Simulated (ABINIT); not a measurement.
# CdS (Hawleyite): Bethe-Salpeter spectra with ABINIT, part 3 of 3

Aim: follow the lowest exciton of CdS (Hawleyite) as the mesh is refined.

ABINIT 10.8.3; PBE and many-body steps on it, plane waves. Known limits of the many-body steps: not at the basis limit; no spin-orbit coupling; coarse k mesh; bindings not settled in the k mesh.

So far. Step 11 (Empty states on the mesh, 8×8×8 mesh, 27 bands): On this mesh the gap is 1.169 eV.

## Step 13: Negative scissors

Level of this step: Bethe-Salpeter equation on PBE with a scissors shift, plane waves, norm-conserving pseudopotentials (ABINIT).

run.abi reads:

```
acell 3*1.0 Angstrom
rprim 
  -0.000000000000 2.958200000000 2.958200000000
  2.958200000000 -0.000000000000 2.958200000000
  2.958200000000 2.958200000000 -0.000000000000
ntypat 2
znucl 48 16
natom 2
typat 1 2
xred 
  0.000000000000 0.000000000000 0.000000000000
  0.250000000000 0.250000000000 0.250000000000
pp_dirpath "pseudos"
pseudos "Cd.upf, S.upf"
ecut 47
ngkpt 4 4 4
nshiftk 1
shiftk 0 0 0
kptopt 1
chksymbreak 0
istwfk *1
occopt 1
irdwfk 1
optdriver 99
bs_calctype 1
mbpt_sciss -3.0 eV
bs_loband 11
nband 15
bs_exchange_term 1
bs_coulomb_term 11
bs_coupling 0
bs_algorithm 1
bs_freq_mesh 0 1 0.05 eV
zcut 0.15 eV
ecuteps 4
ecutwfn 23.5
inclvkb 2
irdscr 1
indata_prefix "in"
outdata_prefix "out"
tmpdata_prefix "tmp"
```

The run is started by

```sh
> OMP_NUM_THREADS=1 mpirun -n 8 abinit run.abi > log
```

Numbers of over 12 decimals in the logs are rounded to 6 here.

What it wrote:

```text
.Version 10.8.3 of ABINIT. v10.8.2 released Aug 2026.

 Symmetries : space group F-4 3 m (#216); Bravais cF (face-center cubic)
================================================================================
 Values of the parameters that define the memory need of the present run
     intxc =       0    ionmov =       0      iscf =       7    lmnmax =       6
     lnmax =       6     mgfft =      36  mpssoang =       3    mqgrid =    3001
     natom =       2  nloc_mem =       1    nspden =       1   nspinor =       1
    nsppol =       1      nsym =      24    n1xccc =    2501    ntypat =       2
    occopt =       1   xclevel =       2
-    mband =          15        mffmem =           1         mkmem =           1
       mpw =        1924          nfft =       46656          nkpt =           8
================================================================================
  Rough estimation (10% accuracy) of disk space for files :
================================================================================

--------------------------------------------------------------------------------
------------- Echo of variables that govern the present computation ------------
--------------------------------------------------------------------------------
 -outvars: echo values of preprocessed input variables --------
            acell      1.8897261259E+00  1.8897261259E+00  1.8897261259E+00 Bohr

     bs_algorithm           1
     bs_freq_mesh      0.00000000E+00  3.67493222E-02  1.83746611E-03 Hartree
        bs_loband          11
      chksymbreak           0
             ecut      2.35000000E+01 Hartree
          ecuteps      4.00000000E+00 Hartree
          ecutwfn      2.35000000E+01 Hartree
-          fftalg         312
           irdscr           1
[...]
q = (  0.000000  1.027344  0.000000) [r.l.u.]
 q = (  0.000000  0.000000  1.027344) [r.l.u.]
 q = (  0.000000  0.889706  0.889706) [r.l.u.]
 q = (  0.889706  0.000000  0.889706) [r.l.u.]
 q = (  0.889706  0.889706  0.000000) [r.l.u.]
 Number of electrons calculated from density =   25.9805; Expected =   26.0000
 average of density, n =  0.074360
 r_s =    1.4752
 omega_plasma =   26.3042 [eV]

. Writing resonant excitonic Hamiltonian on file out_BSR; file size=   0.00 [Gb].
 Direct diagonalization of the resonant excitonic Hamiltonian, Matrix size= 384
. Using LAPACK sequential version.
 Excitonic eigenvalues in eV up to n=   32
-464.47870 -94.16504  -0.28386  -0.27996  -0.26730  -0.17460  -0.17287  -0.16365
  -0.15614  -0.15470  -0.14978  -0.14803  -0.14640  -0.14313  -0.13293  -0.13190
  -0.11070   0.11679   0.41777   0.41973   0.42172   0.42481   0.42695   0.43005
   0.44336   0.52491   1.17197   1.18051   1.18611   1.21081   1.21212   1.21596

 First excitonic eigenvalue= -464.48 [eV]
 Last  excitonic eigenvalue=  520.20 [eV]

 GW  direct gap       0.00  0.00 [eV]
 EXC direct gap       0.11  0.00 [eV]
 EXC binding energy  -0.11  0.00 [eV]

 Excitonic eigenvalues up to the GW energy gap [eV]

 Macroscopic dielectric function:
 omega [eV] <KS_RPA_nlf>  <GW_RPA_nlf>  <BSE>
   0.0000  11.4702   0.0000  14.2956   0.0000  -5.5460   0.0000
   0.0500  11.4833   0.0852  12.3873   4.3784  -5.5720  -2.1892
   0.1000  11.5228   0.1726   8.7924   5.7747  -5.5176  -4.7912
[...]
0.4000  12.4112   0.8981   6.0389   2.4469  14.9889  -5.6275
   0.4500  12.7010   1.0959   6.3551   2.9165  13.7224  -2.3292

 Writing KS-RPA macroscopic dielectric function without local fields to file: out_RPA_NLF_MDF
 Writing GW-RPA macroscopic dielectric function without local fields to file: out_GW_NLF_MDF
 Writing EXC Macroscopic dielectric function to file: out_EXC_MDF

--- !ERROR
message: |
    The integral of the imaginary of dielectric function is negative !!!

--- !ERROR
message: |
    The integral of the imaginary of dielectric function is negative !!!

--- from the log ---
The integral of the imaginary of dielectric function is negative !!!
```

Wall time 5.5 s (8 MPI ranks of Intel Xeon Platinum 8559C (Emerald Rapids), shared host); peak memory 0.7 GiB.

The run stopped with an error after 5.5 s.

The program's words: The integral of the imaginary of dielectric function is negative !!!

The fault put into this input: negative scissors.

## Step 14: The runs together

Times are wall times on 8 MPI ranks of Intel Xeon Platinum 8559C (Emerald Rapids), shared host, good to a factor of about two.

```csv
run,mesh,transitions,broadening (eV),direct gap (eV),lowest state (eV),binding (eV),mesh cell's term (eV),tallest peak (eV),height,time
excitons,4×4×4,384,0.15,1.954,1.735,0.219,0.226,1.75,25.3,5.6 s
triplet (no exchange term),4×4×4,384,0.15,1.954,1.715,0.239,0.226,-,-,5.5 s
beyond Tamm-Dancoff,4×4×4,384,0.15,1.954,1.730,0.224,0.226,1.75,25.1,11 s
model screening,4×4×4,384,0.15,1.954,-,-,0.226,1.75,23.5,5.8 s
"denser, shifted k mesh (6×6×6)",6×6×6,1296,0.15,2.150,-,-,0.151,6.30,6.85,50 s
"denser, shifted k mesh (8×8×8)",8×8×8,3072,0.15,2.071,-,-,0.113,4.35,6.41,3.5 min
```

## Step 15: Summary of results

| Property | Result |
| --- | --- |
| excitons | lowest state 1.735 eV (not settled in the k mesh) |
| triplet (no exchange term) | lowest state 1.715 eV (not settled in the k mesh) |
| beyond Tamm-Dancoff | lowest state 1.730 eV (not settled in the k mesh) |
| model screening | tallest peak 1.8 eV |
| denser, shifted k mesh (6×6×6) | tallest peak 6.3 eV |
| denser, shifted k mesh (8×8×8) | tallest peak 4.3 eV |

What this shows: On the 4×4×4 mesh the lowest exciton lies at 1.735 eV, 0.219 eV below the direct gap; one cell of the mesh carries a screened Coulomb term of 0.23 eV, so this binding is not shown settled. Triplet (no exchange term), against «excitons (4×4×4)»: the lowest state moves by −0.020 eV (keys changed: bs_exchange_term and bs_freq_mesh). Triplets are dark. Beyond Tamm-Dancoff, against «excitons (4×4×4)»: the lowest state stays within 0.01 eV (keys changed: bs_coupling and bs_freq_mesh). Model screening, against «excitons (4×4×4)»: the tallest peak stays (keys changed: bs_coulomb_term, bs_algorithm, irdscr, mdf_epsinf, irdden, bs_haydock_niter and bs_haydock_tol). Denser, shifted k mesh (6×6×6), against «model screening (4×4×4)»: the tallest peak goes from 1.75 eV to 6.30 eV (keys changed: ngkpt, shiftk, kptopt and ecuteps). Denser, shifted k mesh (8×8×8), against «denser, shifted k mesh (6×6×6)»: the tallest peak goes from 6.30 eV to 4.35 eV (keys changed: ngkpt). For «beyond Tamm-Dancoff» the program prints the energy to 0.01 eV alone, so further digits and smaller shifts mean nothing. A rigid shift treats all transitions alike. In the G0W0 table the openings from the upper filled bands to the empty bands at the same k run from +0.90 to +1.11 eV (median +1.11), where the shift is +0.90 eV, so peaks stand off by such differences. Lines within a few meV of each other can be one level split by numerical noise, or distinct levels. Screening is static and electronic alone, and only transitions inside the band window count. The 4×4×4 mesh is coarse for this cell, which bears on the long-range parts of exchange and screening. The many-body steps are scalar-relativistic: spin-orbit coupling is not in them.

[Paths, hosts, dates, memory and timing lines, banners, echoed tables and standing remarks are left out of the program output.]

[Logs are printed without paths, hosts, clocks, repeated set-up lines and the standing remarks that a program may print on its own settings, such as how far it seeks lower states.]

[Runs of the session that timed out or met a known fault of the program may be left out.]

[Hosts, paths, dates, database ids (printed as entryN), source tags and the programs' standing remarks are cut or masked in the printed files.]

[G0W0 gaps are taken among the corrected bands and points alone; a level outside them can change the order at an edge.]

[Where the unnamed code stands beside ABINIT at settings called matched, ABINIT's density can come from a denser mesh and the files from another edition; pairs whose starting gaps differed by over 0.03 eV were left out, so agreement reads better than it is.]
